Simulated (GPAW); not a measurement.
## Cost against accuracy in the optics of TiB

Settings are changed, step by step, from a base run on TiB. The cell comes from an older database entry, whose edges can differ from later determinations, mostly by under a per cent.

Method: DFT, PBE, plane-wave PAW (GPAW data sets), scalar-relativistic, RPA, optical limit, in GPAW 26.7.0.

Report form: the programs' logs are mostly left out.

The database entry behind the starting cell is an old determination (1949), so it need not match the best structure at ambient conditions.

### 1. Set-up

The structure is cubic, space group F-43m (No. 216). The conventional cell has a = 4.202 Å, b = 4.202 Å, c = 4.202 Å, α = 90.00°, β = 90.00°, γ = 90.00°. Ti has 4 B at 1.82 Å nearest. Nearest to B lie 4 Ti at 1.82 Å. Farther neighbours are not listed.

### 2. Ground state

First the ground state: is it a metal or has it a gap?

This step: DFT, PBE, plane-wave PAW (GPAW data sets), scalar-relativistic, ground state (GPAW 26.7.0).

The input, gs.py:

```python
from ase import Atoms
from ase.dft.bandgap import bandgap
from gpaw import GPAW, PW, FermiDirac

atoms = Atoms(['Ti', 'B'],
              cell=[[0.000000000000, 2.101000000000, 2.101000000000],
                    [2.101000000000, 0.000000000000, 2.101000000000],
                    [2.101000000000, 2.101000000000, 0.000000000000]],
              scaled_positions=[[0.750000000000, 0.750000000000, 0.750000000000],
                                [0.000000000000, 0.000000000000, 0.000000000000]],
              pbc=[True, True, True])
atoms.calc = GPAW(mode=PW(400), xc='PBE', kpts={'size': (9, 9, 9), 'gamma': True},
                  occupations=FermiDirac(0.05), maxiter=150, txt='gs.txt')
print('energy (eV)', atoms.get_potential_energy())
print('Fermi level (eV)', atoms.calc.get_fermi_level())
print('valence electrons', atoms.calc.get_number_of_electrons())
print('gap (eV)', bandgap(atoms.calc, output=None)[0])
print('direct gap (eV)', bandgap(atoms.calc, direct=True, output=None)[0])
atoms.calc.write('gs.gpw')
```

The run is started by

```
OMP_NUM_THREADS=1 python gs.py
```

Run time: 4.9 s. Hardware: 1 thread of Intel Xeon Platinum 8375C at 2.90GHz (Ice Lake), shared host; peak memory 0.13 GiB.

Read-outs, printed or worked out from the files:

| Quantity | Value |
| --- | --- |
| energy | -8.723 eV |
| Fermi energy | 10.55 eV |
| electrons | 15 |

There are states at the Fermi level within the smearing, so the occupations stay smeared and the carriers get a Drude term.

### 3. Bands for the response

At the fixed density, many empty bands are solved on the mesh of the response, since the spectrum sums over them.

This step: DFT, PBE, plane-wave PAW (GPAW data sets), scalar-relativistic, bands at fixed density (GPAW 26.7.0).

The input, nscf.py:

```python
from ase.dft.bandgap import bandgap
from gpaw import GPAW, FermiDirac

calc = GPAW('gs.gpw').fixed_density(kpts={'size': (24, 24, 24), 'gamma': True}, nbands=26, convergence={'bands': 20},
                                    occupations=FermiDirac(0.05), txt='nscf.txt')
print('gap (eV)', bandgap(calc, output=None)[0])
print('direct gap (eV)', bandgap(calc, direct=True, output=None)[0])
print('top band over the Fermi level (eV)', min(calc.get_eigenvalues(kpt=k)[19] for k in range(len(calc.get_ibz_k_points()))) - calc.get_fermi_level())
calc.write('full.gpw', mode='all')
```

The run is started by

```
OMP_NUM_THREADS=1 python nscf.py
```

Wall time 40 s (1 thread); peak memory 0.23 GiB.

### 4. Dielectric function, RPA

Local fields let the induced charge screen the field inside the cell, which as a rule lowers ε, most along directions where the density is uneven.

This step: DFT, PBE, plane-wave PAW (GPAW data sets), scalar-relativistic, RPA, optical limit (GPAW 26.7.0).

The input, df.py:

```python
from gpaw.response.df import DielectricFunction

df = DielectricFunction('full.gpw', frequencies={'type': 'nonlinear', 'domega0': 0.03, 'omega2': 8},
                        ecut=50,
                        eta=0.1,
                        nbands=20,
                        rate=0.2,
                        txt='df.txt')
for direction in ['x']:
    df.get_dielectric_function(xc='RPA', direction=direction, filename=f'df_{direction}.csv')
```

The run is started by

```
OMP_NUM_THREADS=1 python df.py
```

Run time: 11 s. Hardware: 1 thread; peak memory 0.24 GiB.

Numbers from this step:

| Quantity | Value |
| --- | --- |
| main peak of the optical conductivity above 1 eV, first axis | 6.131 eV |

The Im ε, E ∥ x has structure finer than the step of the table below, so its rows give means over 1 eV, whole bins alone (the curve runs from 0.619 to 19.9 eV). Peaks (eV: height): 3.3: 12.2, 4.9: 10.9, 8.4: 5.52, 14.2: 2.92.

Im ε, E ∥ x against photon energy; means over each step:

| photon energy (eV) | Im ε, E ∥ x |
| --- | --- |
| 2 | 14.1 |
| 3 | 11.2 |
| 4 | 8.69 |
| 5 | 9.79 |
| 6 | 8.82 |
| 7 | 5.93 |
| 8 | 4.21 |
| 9 | 4.20 |
| 10 | 2.72 |
| 11 | 2.15 |
| 12 | 1.45 |
| 13 | 1.12 |
| 14 | 2.36 |
| 15 | 2.20 |
| 16 | 1.54 |
| 17 | 1.05 |
| 18 | 0.775 |
| 19 | 0.629 |

### 5. Coarser mesh, 16×16×16

A change of the response mesh tests the sum over the zone.

This step: DFT, PBE, plane-wave PAW (GPAW data sets), scalar-relativistic, bands at fixed density (GPAW 26.7.0).

Changes to nscf.py since step 3:

```diff
@@ -3,3 +3,3 @@
 
-calc = GPAW('gs.gpw').fixed_density(kpts={'size': (24, 24, 24), 'gamma': True}, nbands=26, convergence={'bands': 20},
+calc = GPAW('gs.gpw').fixed_density(kpts={'size': (16, 16, 16), 'gamma': True}, nbands=26, convergence={'bands': 20},
                                     occupations=FermiDirac(0.05), txt='nscf.txt')
```

The run is started by

```
OMP_NUM_THREADS=1 python nscf.py
```

The job ended after 15 s (1 thread; peak memory 0.16 GiB).

### 6. Dielectric function on the coarser mesh, 16×16×16

This step: DFT, PBE, plane-wave PAW (GPAW data sets), scalar-relativistic, RPA, optical limit (GPAW 26.7.0).

df.py is that of step 4.

The run is started by

```
OMP_NUM_THREADS=1 python df.py
```

The job ended after 5 s (1 thread; peak memory 0.22 GiB).

The sum runs over mesh points 0.16 Å⁻¹ apart with no interpolation, so peaks are partly noise of the mesh, and the Drude plasma energy, a sum over the Fermi surface, isn't converged.

The Im ε has structure finer than the step of the table below, so its rows give means over 0.5 eV, whole bins alone (the curve runs from 0.619 to 19.9 eV). Peaks (eV: height): base run 3.26: 12.2, 4.93: 10.9, 8.39: 5.52, 14.22: 2.92.

The runs together. The Im ε by photon energy; means over each step:

| photon energy (eV) | base run | dielectric function on the coarser mesh, 16×16×16 |
| --- | --- | --- |
| 1.0 | 49.3 | 50.2 |
| 1.5 | 21.9 | 20.8 |
| 2.0 | 13.7 | 14.6 |
| 2.5 | 10.7 | 10.3 |
| 3.0 | 11.3 | 11.5 |
| 3.5 | 10.2 | 10.2 |
| 4.0 | 8.54 | 8.53 |
| 4.5 | 8.45 | 8.45 |
| 5.0 | 10.4 | 10.3 |
| 5.5 | 9.73 | 9.75 |
| 6.0 | 9.06 | 9.25 |
| 6.5 | 7.10 | 6.93 |
| 7.0 | 6.27 | 6.55 |
| 7.5 | 4.05 | 3.92 |
| 8.0 | 3.91 | 4.06 |
| 8.5 | 5.21 | 5.08 |
| 9.0 | 4.12 | 4.42 |
| 9.5 | 3.25 | 3.11 |
| 10.0 | 2.68 | 2.74 |
| 10.5 | 2.37 | 2.32 |
| 11.0 | 2.19 | 2.28 |
| 11.5 | 1.87 | 1.79 |
| 12.0 | 1.42 | 1.47 |
| 12.5 | 1.21 | 1.20 |
| 13.0 | 1.08 | 1.08 |
| 13.5 | 1.43 | 1.41 |
| 14.0 | 2.60 | 2.62 |
| 14.5 | 2.35 | 2.38 |
| 15.0 | 2.13 | 2.15 |
| 15.5 | 2.24 | 2.25 |
| 16.0 | 1.43 | 1.45 |
| 16.5 | 1.11 | 1.09 |
| 17.0 | 1.09 | 1.12 |
| 17.5 | 0.881 | 0.889 |
| 18.0 | 0.759 | 0.727 |
| 18.5 | 0.747 | 0.797 |
| 19.0 | 0.630 | 0.607 |
| 19.5 | 0.502 | 0.508 |

### 7. Results

* main peak of the optical conductivity above 1 eV, first axis: 6.13 eV

The carriers' damping of 0.2 eV is typed, not computed; it shapes the response at the lowest energies. The sum runs over mesh points, so small or evenly spaced maxima can still be ripples of the mesh. In this version of GPAW the matrix elements of the optical limit are incomplete, which can lower ε − 1 by up to a tenth where first-row anions or d states rule, and shift it by more in d metals. GPAW's carrier term has the form −ωp²/(ω + i·rate)², which damps like twice the rate and fails at low energy, so the curves leave the lowest energies out.

[Machine, clock and banner lines and Python warnings are left out of the logs.]

[Logs are printed without paths, hosts, clocks, repeated set-up lines and the standing remarks that a program may print on its own settings, such as how far it seeks lower states.]

[Hosts, paths, dates, database ids (printed as entryN), source tags and the programs' standing remarks are cut or masked in the printed files.]
